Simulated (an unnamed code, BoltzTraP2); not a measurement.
# Carriers in AgCl (Chlorargyrite)

How do electrons and holes move in AgCl (Chlorargyrite)? Find the band edges, their curvature and the transport coefficients against doping.

Calculated with the unnamed code; DFT LDA, scalar-relativistic, plane waves, PAW.

The database entry behind the starting cell differs from later determinations by our own check (an axis about 1.4 % short against later determinations), so it need not match the best structure at ambient conditions.

### 1. The starting structure

It takes space group Fm-3m (No. 225, cubic). Conventional cell: a = 5.470 Å, b = 5.470 Å, c = 5.470 Å, α = 90.00°, β = 90.00°, γ = 90.00°. Nearest to Ag lie 6 Cl at 2.73 Å. Nearest to Cl lie 6 Ag at 2.73 Å. Farther neighbours and most contacts between anions are not listed.

### 2. A first look on a coarse mesh

A coarse mesh with broad smearing shows cheaply whether there is a gap and how far the cell is from rest. The later settings follow from it.

The input, input.yaml:

```yaml
crystal:
  lattice:
    - [0.0, 2.735, 2.735]
    - [2.735, 0.0, 2.735]
    - [2.735, 2.735, 0.0]
  atoms:
    - { symbol: Ag, position: [0.0, 0.0, 0.0] }
    - { symbol: Cl, position: [0.5, 0.5, 0.5] }
kpoints:
  mp_grid: { grid: [6, 6, 6] }
hamiltonian:
  xc: lda
scf:
  occupations: { method: gaussian, width: 0.1 }
output:
  forces: true
  stress: true
  eigenvalues: true
```

Started as:

```console
> dft run input.yaml --threads 2 --pin off --max-ram 5120MiB --backend cpu --events-out ev --progress --plain --runs-dir out
```

Numbers of over 12 decimals in the logs are rounded to 6 here.

Log:

```text
Engine: dft, aarch64-unknown-linux-gnu
Pseudopotentials: kind: paw
Pseudopotential: Ag, paw, valence charge 19, recommended cutoff 420 eV (normal), Ag.paw
Pseudopotential: Cl, paw, valence charge 7, recommended cutoff 420 eV (normal), Cl.paw
Functional definition: SPW92
  exchange = slater_x
  correlation = pw_c
Crystal: 2 atoms, lattice volume = 40.917 Å³
Basis set: ecut = 420 eV, 821 PW (Γ)
Bands: 17, of which v1, the nominal top of the filled ones, is band 13 counted from 1 (12 counted from 0)
Symmetry: 48 space group operations
Space group: Fm-3m (ITA 225), of the structure as read, at distance tolerance 3.4e-5 Å
k-points: 16 of 216
Non-local potential: Ag, projectors of the file, l = 0: 3, l = 1: 2, l = 2: 2, l = 3: 1
Non-local potential: Cl, projectors of the file, l = 0: 2, l = 1: 2, l = 2: 2
PAW form: soft (Blöchl's): semilocal exchange-correlation on the pseudo side does not see the compensation charge
PAW frozen core: Ag, regenerated for the run's functional, and the local potential with it (the file was generated under x = pbe(κ = 0.804, μ = 0.219515), c = pbe(β = 0.066725))
PAW frozen core: Cl, regenerated for the run's functional, and the local potential with it (the file was generated under x = pbe(κ = 0.804, μ = 0.219515), c = pbe(β = 0.066725))
PAW one-centre angular grid: Ag, 590 points (default); XC on 64 Gauss nodes
PAW one-centre angular grid: Cl, 110 points (default); XC on 64 Gauss nodes
Initial density: superposition of atomic densities (neutral atoms: chi_scale 0, normalization atom), corrected by the library's trained network
Initial wavefunctions: pseudopotential atomic-orbital guess
Functional: x = slater, c = lda
SCF iter   1: F=—  HF=-8502.911677 eV  |F-HF|=—  |Δ(HF+E_count)|=         —  Δρ=1.18e-2  dr2=5.14e-2  ethr=1.77e-3  ⟨swp⟩=5.4  Hψ=1271  notcnv=0
preconditioner: auto → none  [insulator: Δε(μ)=0.466 eV  Ē_g=10.838 eV  σ=0.100 eV  W_gap=1.00  n_scr=14 (ndim 8)  ℏωp=24.6 eV  f_vac=0.026  D(μ)=0.00/eV (n_scr^D=0)  ε∞_Penn≈6.2]
SCF iter   2: F=—  HF=-8502.896741 eV  |F-HF|=—  |Δ(HF+E_count)|=   1.49e-2  Δρ=4.76e-3  dr2=4.65e-3  ethr=1.98e-4  ⟨swp⟩=2.2  Hψ=584  notcnv=0
SCF iter   3: F=—  HF=-8502.895308 eV  |F-HF|=—  |Δ(HF+E_count)|=   1.43e-3  Δρ=2.00e-3  dr2=8.27e-4  ethr=1.79e-5  ⟨swp⟩=2.2  Hψ=455  notcnv=0
SCF iter   4: F=—  HF=-8502.895088 eV  |F-HF|=—  |Δ(HF+E_count)|=   2.21e-4  Δρ=7.55e-4  dr2=1.55e-4  ethr=3.18e-6  ⟨swp⟩=2.0  Hψ=367  notcnv=0
SCF iter   5: F=—  HF=-8502.895038 eV  |F-HF|=—  |Δ(HF+E_count)|=   5.00e-5  Δρ=9.26e-5  dr2=2.08e-6  ethr=5.96e-7  ⟨swp⟩=2.1  Hψ=391  notcnv=0
SCF iter   6: F=—  HF=-8502.895048 eV  |F-HF|=—  |Δ(HF+E_count)|=   9.81e-6  Δρ=8.45e-6  dr2=1.87e-8  ethr=3.85e-10  ⟨swp⟩=3.5  Hψ=1185  notcnv=0
SCF iter   7: F=-8502.895048 eV  HF=-8502.895048 eV  |F-HF|=2.18e-11  |Δ(HF+E_count)|=   3.89e-9  Δρ=4.77e-7  dr2=5.69e-11  ethr=7.19e-11  ⟨swp⟩=2.0  Hψ=879  notcnv=0
SCF 1 converged in 7 iterations: F = -8502.895048 eV  dr2 = 5.69e-11
  greatest PAW one-centre occupation: 1.002 electrons in one spin orbital (limit 2), on the Ag atom at site 0 (counted from 0), in its partial waves of l = 0
SCF converged after 7 iterations
Free energy (F): -8502.895048 eV
Harris-Foulkes:  -8502.895048 eV  (|F-HF|=2.18e-11)
Internal energy: -8502.895048 eV  (E = F + TS)
E sigma→0 (E₀):  -8502.895048 eV
Entropy (-TS):   -0.000000 eV (-0.000 meV/atom)
Fermi energy:    8.837746 eV
--- Per-component energies (eV) ---
  E_band       = -352.431067
  E_kinetic    = 688.822297
  E_local      = -3150.351799  (includes V_loc(G=0)·N_el)
  E_nonlocal   = 120.717660
  E_hartree    = 1378.964802
  E_xc         = -287.355724
  E_vxc        = -353.135948  (∫ρ·V_xc dr)
  E_paw        = -4398.815509  (= ΣΔE_a)
  E_vpaw       = -416.413293  (= ΣTr[D̂ρ^β])
  E_aug_tail   = 0.000371  (compensation charges beyond the density's cutoff)
  E_ewald      = -2855.792444
  E_core_change = 0.915299  (= ΣΔE_core)
  E_smearing   = -0.000000  (= −TS)
  E_closure    = -0.000000  (closes the sum)
  Σ components = -8502.895048   (vs F -8502.895048, Δ=0.00e0)
--- Forces (eV/Å), atoms counted from 1 ---
  atom   1  Ag    -0.00000000     0.00000000    -0.00000000
  atom   2  Cl     0.00000000    -0.00000000     0.00000000
  max |Σ_I F_I| component: 2.24e-30 eV/Å
--- Stress (GPa, compression-positive) ---
       -3.758367       0.000000      -0.000000
        0.000000      -3.758367      -0.000000
        0.000000       0.000000      -3.758367
  P = ⅓ Tr σ = -3.7584 GPa (-37.584 kbar)
--- Band table (eV; the first three rows and the last of 16) ---
  k-point 0: bands = [... 9 lower, 5.8619, 6.0388, 6.0388, 6.0388, 9.1273, 19.0599, 19.0599, 19.0599]
  k-point 1: bands = [... 9 lower, 5.9245, 6.1977, 7.0980, 7.0980, 10.3490, 17.1051, 18.3581, 18.3581]
  k-point 2: bands = [... 9 lower, 6.1327, 6.4342, 8.0903, 8.0903, 11.9705, 15.3474, 16.5718, 16.5718]
  k-point 15: bands = [... 9 lower, 6.3744, 6.3779, 6.4028, 7.0401, 11.8373, 16.0541, 16.5017, 17.2476]
```

It took 0.64 s on 2 threads of Arm Neoverse V2, shared host; peak memory 0.26 GiB; 0.93 s of CPU time.

Numbers from this step:

```yaml
free_energy: -8502.8950 eV
pressure: -3.758 GPa
energy_per_atom: -4251.4475 eV
volume_per_atom: 20.46 Å³
vbm_k: 0, 0, -0.5
cbm_k: 0, 0, 0
gap_on_the_ground_state_mesh: 0.6120 eV
direct_gap_on_the_ground_state_mesh: 3.088 eV
```

The cell starts stretched (-3.8 GPa), and the mesh shows a gap of 0.61 eV.

### 3. Relaxing the structure

Band edges move by tens of meV for each per cent of volume, so cell and ions are relaxed before anything is read from the bands.

input.yaml, the sections that differ from step 2:

```yaml
kpoints:
  mp_grid: { grid: [8, 8, 8] }
scf:
  occupations: { method: gaussian, width: 0.02 }
output:
  forces: true
  stress: true
  eigenvalues: true
  write_density: true
  write_potential: true
  elf: true
  volumetric_format: npy
relax:
  adjacent_minimum: "off"
  f_tol: 0.005
  max_steps: 80
  cell: { stress_tol: 0.05 }
# crystal, hamiltonian: as in step 2
```

Log:

```text
[...]
Crystal: 2 atoms, lattice volume = 40.917 Å³
Basis set: ecut = 420 eV, 821 PW (Γ)
Bands: 17, of which v1, the nominal top of the filled ones, is band 13 counted from 1 (12 counted from 0)
Symmetry: 48 space group operations
[...]
k-points: 29 of 512
[...]
SCF iter   1: F=—  HF=-8502.912590 eV  |F-HF|=—  |Δ(HF+E_count)|=         —  Δρ=1.18e-2  dr2=5.18e-2  ethr=1.77e-3  ⟨swp⟩=5.4  Hψ=2396  notcnv=0
[...]
SCF iter   7: F=-8502.895860 eV  HF=-8502.895860 eV  |F-HF|=2.36e-11  |Δ(HF+E_count)|=   4.52e-9  Δρ=4.96e-7  dr2=5.86e-11  ethr=7.98e-11  ⟨swp⟩=5.4  Hψ=2673  notcnv=0
SCF 1 converged in 7 iterations: F = -8502.895860 eV  dr2 = 5.86e-11
[...]
relax step   1: F+E_penalty+E_count = -8502.89586041 eV  Δ(F+E_penalty+E_count) = +0.000e0 eV  max|allowed force component| = 1.788e-29 eV/Å  Δτ_max = 0.0000 Å  P = -3.772 GPa  Ω = 40.917 Å³  (7 SCF iters, dr2 threshold 1.00e-7 eV, accepted)
Crystal: 2 atoms, lattice volume = 37.961 Å³
Basis set: ecut = 420 eV, 725 PW (Γ)
[...]
iter 1 solved again at ethr=5.02e-6 eV; its pass at ethr=3.10e-3 eV (dr2=1.31e-3 eV) is discarded
[...]
SCF iter   6: F=-8502.927215 eV  HF=-8502.927215 eV  |F-HF|=1.12e-9  |Δ(HF+E_count)|=   7.98e-8  Δρ=4.56e-6  dr2=5.28e-9  ethr=7.69e-10  ⟨swp⟩=8.2  Hψ=2877  notcnv=0
SCF 2 converged in 6 iterations: F = -8502.927215 eV  dr2 = 5.28e-9
relax step   2: F+E_penalty+E_count = -8502.92721525 eV  Δ(F+E_penalty+E_count) = -3.135e-2 eV  max|allowed force component| = 2.367e-29 eV/Å  Δτ_max = 0.0000 Å  P = +0.764 GPa  Ω = 37.961 Å³  energy of the carried Pulay correction = +2.689e-4 eV  (6 SCF iters, dr2 threshold 2.00e-7 eV, accepted)
Crystal: 2 atoms, lattice volume = 38.429 Å³
Basis set: ecut = 420 eV, 749 PW (Γ)
[...]
SCF iter   4: F=-8502.928116 eV  HF=-8502.928116 eV  |F-HF|=2.58e-9  |Δ(HF+E_count)|=   4.14e-7  Δρ=7.13e-6  dr2=9.42e-9  ethr=7.69e-10  ⟨swp⟩=6.9  Hψ=3145  notcnv=0
SCF 3 converged in 4 iterations: F = -8502.928116 eV  dr2 = 9.42e-9
relax step   3: F+E_penalty+E_count = -8502.92811588 eV  Δ(F+E_penalty+E_count) = -9.006e-4 eV  max|allowed force component| = 2.695e-30 eV/Å  Δτ_max = 0.0000 Å  P = -0.106 GPa  Ω = 38.429 Å³  energy of the carried Pulay correction = +2.250e-4 eV  (4 SCF iters, dr2 threshold 2.00e-7 eV, accepted)
[...]
relax step   4: F+E_penalty+E_count = -8502.92814093 eV  Δ(F+E_penalty+E_count) = -2.504e-5 eV  max|allowed force component| = 3.813e-30 eV/Å  Δτ_max = 0.0000 Å  P = -0.002 GPa  Ω = 38.371 Å³  energy of the carried Pulay correction = +2.304e-4 eV  (3 SCF iters, dr2 threshold 2.83e-8 eV, accepted)
[...]
SCF iter   6: F=-8502.927860 eV  HF=-8502.927860 eV  |F-HF|=0.00e0  |Δ(HF+E_count)|=  1.82e-12  Δρ=3.15e-8  dr2=1.06e-13  ethr=1.00e-12  ⟨swp⟩=5.0  Hψ=1955  notcnv=0
SCF 5 converged in 6 iterations: F = -8502.927860 eV  dr2 = 1.06e-13
relax step   5: F+E_penalty+E_count = -8502.92785996 eV  Δ(F+E_penalty+E_count) = +2.810e-4 eV  max|allowed force component| = 2.630e-30 eV/Å  Δτ_max = 0.0000 Å  P = +0.003 GPa  Ω = 38.371 Å³  stress off target by 2.51e-3 GPa  SCF on the basis re-selected at this cell (its energy is not comparable with the rows above)  (6 SCF iters)
basis re-selected at this cell: Δ(F+E_penalty+E_count) = +2.810e-4 eV, ΔP = +0.005 GPa vs the last step (what re-selecting the basis moved, of the pressure what is left beyond the Pulay correction that the steps carried, after the strain that the cell walked since its last selection, with what the two solves' SCF thresholds leave and, on support functions, any second-order correction that the steps lacked; it is no m [...]
SCF converged after 6 iterations
Free energy (F): -8502.927860 eV
[...]
Internal energy: -8502.927860 eV  (E = F + TS)
E sigma→0 (E₀):  -8502.927860 eV
Fermi energy:    10.009939 eV
[...]
--- Stress (GPa, compression-positive) ---
        0.002507      -0.000000      -0.000000
       -0.000000       0.002507      -0.000000
       -0.000000      -0.000000       0.002507
  P = ⅓ Tr σ = 0.0025 GPa (0.025 kbar)
--- Band table (eV; the first three rows and the last of 29) ---
  k-point 0: bands = [... 9 lower, 6.7387, 6.9417, 6.9417, 6.9417, 10.3226, 20.2021, 20.2021, 20.2021]
  k-point 1: bands = [... 9 lower, 6.7643, 7.0743, 7.7911, 7.7911, 11.1310, 18.8146, 19.9095, 19.9095]
  k-point 2: bands = [... 9 lower, 6.9319, 7.2501, 8.7041, 8.7041, 12.5233, 17.2198, 18.5602, 18.5602]
  k-point 28: bands = [... 9 lower, 7.2824, 7.3411, 7.3763, 8.1651, 13.8171, 17.3519, 17.3519, 17.4719]
--- Relaxed structure (4 steps of the walk, 4 accepted, 1 SCFs on fresh bases) ---
  F+E_penalty+E_count = -8502.92785996 eV   max|allowed force component| = 2.630e-30 eV/Å   (the final SCF, on the basis selected at the relaxed cell)
  cell:  # Å, volume = 38.3714 Å³
    - [0, 2.677068, 2.677068]
    - [2.677068, 0, 2.677068]
    - [2.677068, 2.677068, 0]
  atoms:
    - { symbol: Ag, position: [0, 0, 0] }
    - { symbol: Cl, position: [0.5, 0.5, 0.5] }
```

It took 3 s on 2 threads; peak memory 0.3 GiB; 5.6 s of CPU time.

Relaxation path:

```csv
step,energy less that of the first step (eV),largest force component (eV/Å),pressure (GPa),volume (Å³)
1,0.0000,0.0000,-3.77,40.92
2,-0.0314,0.0000,0.76,37.96
3,-0.0323,0.0000,-0.11,38.43
4,-0.0323,0.0000,0.00,38.37
5*,-0.0320,0.0000,0.00,38.37
```

Relaxation steps marked * repeat the geometry before them on a plane-wave basis chosen anew for their cell, so energy and pressure can jump there.

Forces are held to the 48 operations that the run works with; a distortion that breaks them can't arise in this run.

```csv
"conventional cell, symmetrised",before,after,change
a (Å),5.470,5.354,-2.1 %
b (Å),5.470,5.354,-2.1 %
c (Å),5.470,5.354,-2.1 %
volume (Å³/atom),20.46,19.19,-6.2 %
```

The relaxed structure:

```
Ag Cl
1.0
     0.00000    2.67707    2.67707
     2.67707    0.00000    2.67707
     2.67707    2.67707    0.00000
Ag Cl
1 1
Direct
  0.00000 0.00000 0.00000
  0.50000 0.50000 0.50000
```

Numbers from this step:

| Property | Result |
| --- | --- |
| free energy | -8502.9279 eV |
| pressure | 0.002507 GPa |
| energy per atom | -4251.4639 eV |
| volume per atom | 19.19 Å³ |
| gap on the ground-state mesh | 0.6267 eV |
| direct gap on the ground-state mesh | 3.340 eV |

ELF in the ac plane of the conventional cell at fractional y = 0.000, with atoms of Ag and Cl within 0.2 Å of it. It is the smooth field of the valence electrons, not physical close to the nuclei.

Ten even steps from '_' (0.06) to '@' (0.84), each cell a mean:
```
%%**--..==@@@@**%%@@##::::++##
**==::__--%%@@@@@@@@**....--++
::..____..==##%%##**::____..::
::....____....::::..______..::
####==..____..::::..____::**##
@@@@%%--__::==++++--....**@@@@
**@@@@==..==**%%##++::::##@@%%
==%%@@==..==##@@%%++::::%%@@**
%%@@@@==..--**##**==....##@@@@
@@@@##::__..--====::__..==%%@@
++==::______......______..--==
....______::======--..______..
==--..__::##@@@@@@%%==..__::--
##++--..==@@@@%%@@@@##....==**
@@##==..++@@%%==**@@##::::**%%
```
Columns run along a (5.4 Å), rows up along c (5.4 Å), edges of the conventional cell, whose origin can differ from the input's. Atoms in or near the plane, at fractional coordinates: Ag at (0.00, 0.00), Ag at (0.50, 0.50), Cl at (0.50, 0.00), Cl at (0.00, 0.50).

Valence density in the ac plane of the conventional cell at fractional y = 0.000, with atoms of Ag and Cl within 0.2 Å of it. It is the smooth field of the valence electrons, not physical close to the nuclei.

Ten steps, logarithmic in the rise over the least value, from '_' (0 e/Å³) to '@' (19 e/Å³), each cell a mean:
```
@@%%==....--==--====::..--**@@
##++--....::======--..__..==**
--::..____..::--::..______..--
....________......__________..
::::..____..::----..______..::
====::....--++##**==..__..--==
--==--....++%%@@@@**--..::====
::==--::::++%%@@@@##--..--==--
====--....==##%%%%++::..::====
----..____::==++++--..__..::--
::..________..::....______....
::..________..::....______....
++==..____..------::..__..--==
%%##==....--========::..::++%%
@@%%++::::--==::--==::..--##@@
```
Columns run along a (5.4 Å), rows up along c (5.4 Å), edges of the conventional cell, whose origin can differ from the input's. Atoms in or near the plane, at fractional coordinates: Ag at (0.00, 0.00), Ag at (0.50, 0.50), Cl at (0.50, 0.00), Cl at (0.00, 0.50).

Electrostatic potential energy in the ac plane of the conventional cell at fractional y = 0.000, with atoms of Ag and Cl within 0.2 Å of it. With pseudopotentials it is smooth inside the atoms' cores, unlike the true potential.

Values in eV, 15 rows by 15 columns, each cell a mean:
```
-31 -23  -7   8  10  -4 -33 -42 -40 -18   6  10   1 -17 -28
-19 -12   2  11  12   6 -11 -24 -19   0  11  12   8  -6 -17
  0   5  10  13  13  12   8   5   6  10  13  13  12   8   1
 10  11  13  14  14  13  11  10  11  12  13  14  13  12  10
  5   9  12  13  13  10   5   0   2   8  12  13  13  11   6
-23  -9   7  12  11   2 -12 -18 -16  -5   8  12  10   0 -18
-42 -32  -3  10   8  -8 -23 -31 -28 -16   2  11   6 -19 -40
-43 -36  -7   9   7 -10 -26 -34 -31 -18   0  10   5 -24 -42
-37 -23   2  11   9  -4 -19 -26 -23 -12   5  11   8 -11 -33
 -7   2  10  13  12   7  -4 -10  -8   2  10  13  12   6  -4
  9  11  13  14  13  12   9   7   8  11  13  14  13  12  10
  7  10  12  13  14  13  11   9  10  12  13  14  13  11   8
 -9  -3   7  12  13  10   2  -7  -3   7  12  13  10   2  -7
-25 -18  -3  10  11   2 -23 -36 -32  -9   9  11   5 -12 -23
-34 -25  -9   7   9  -7 -37 -43 -42 -23   5  10   0 -19 -31
```
Columns run along a (5.4 Å; values clipped at the 3rd and 97th percentile), rows up along c (5.4 Å), edges of the conventional cell, whose origin can differ from the input's. Atoms in or near the plane, at fractional coordinates: Ag at (0.00, 0.00), Ag at (0.50, 0.50), Cl at (0.50, 0.00), Cl at (0.00, 0.50).

### 4. Tight relaxation

The runs that follow take small differences, which need a base closer to rest than an ordinary relaxation gives.

The input, input.yaml:

```yaml
crystal:
  lattice:
    - [0.0, 2.6770675491, 2.6770675491]
    - [2.6770675491, 0.0, 2.6770675491]
    - [2.6770675491, 2.6770675491, 0.0]
  atoms:
    - { symbol: Ag, position: [0.0, 0.0, 0.0] }
    - { symbol: Cl, position: [0.5, 0.5, 0.5] }
kpoints:
  mp_grid: { grid: [8, 8, 8] }
hamiltonian:
  xc: lda
scf:
  occupations: { method: fixed }
output:
  forces: true
  stress: true
  eigenvalues: true
relax:
  adjacent_minimum: "off"
  f_tol: 0.001
  max_steps: 60
  cell: { stress_tol: 0.01 }
```

Log:

```text
[...]
Crystal: 2 atoms, lattice volume = 38.371 Å³
Basis set: ecut = 420 eV, 749 PW (Γ)
Bands: 17, of which v1, the nominal top of the filled ones, is band 13 counted from 1 (12 counted from 0)
Symmetry: 48 space group operations
[...]
k-points: 29 of 512
[...]
k-point 28: bands = [... 9 lower, 7.2824, 7.3411, 7.3763, 8.1651, 13.8171, 17.3519, 17.3519, 17.4719]
--- Relaxed structure (1 steps of the walk, 1 accepted, 1 SCFs on fresh bases) ---
[...]
cell:  # Å, volume = 38.3714 Å³
    - [0.0, 2.6770675491, 2.6770675491]
    - [2.6770675491, 0.0, 2.6770675491]
    - [2.6770675491, 2.6770675491, 0.0]
  atoms:
    - { symbol: Ag, position: [0.0, 0.0, 0.0] }
    - { symbol: Cl, position: [0.5, 0.5, 0.5] }
[key lines of the parts left out:]
SCF converged after 5 iterations
Free energy (F): -8502.927860 eV
Fermi energy:    9.695937 eV
P = ⅓ Tr σ = 0.0025 GPa (0.025 kbar)
```

Elapsed: 1.3 s, on 2 threads; peak memory 0.29 GiB.

Little changed from the start: no atom moved by 0.005 Å and no cell edge by 0.1 %.

This step gave:

* pressure: 0.002508 GPa

(Part 1 of 2 ends here.)

[Launcher and loader lines and one remark on files are left out of these logs.]

[Logs are printed without paths, hosts, clocks, repeated set-up lines and the standing remarks that a program may print on its own settings, such as how far it seeks lower states.]

[Hosts, paths, dates, database ids (printed as entryN), source tags and the programs' standing remarks are cut or masked in the printed files.]
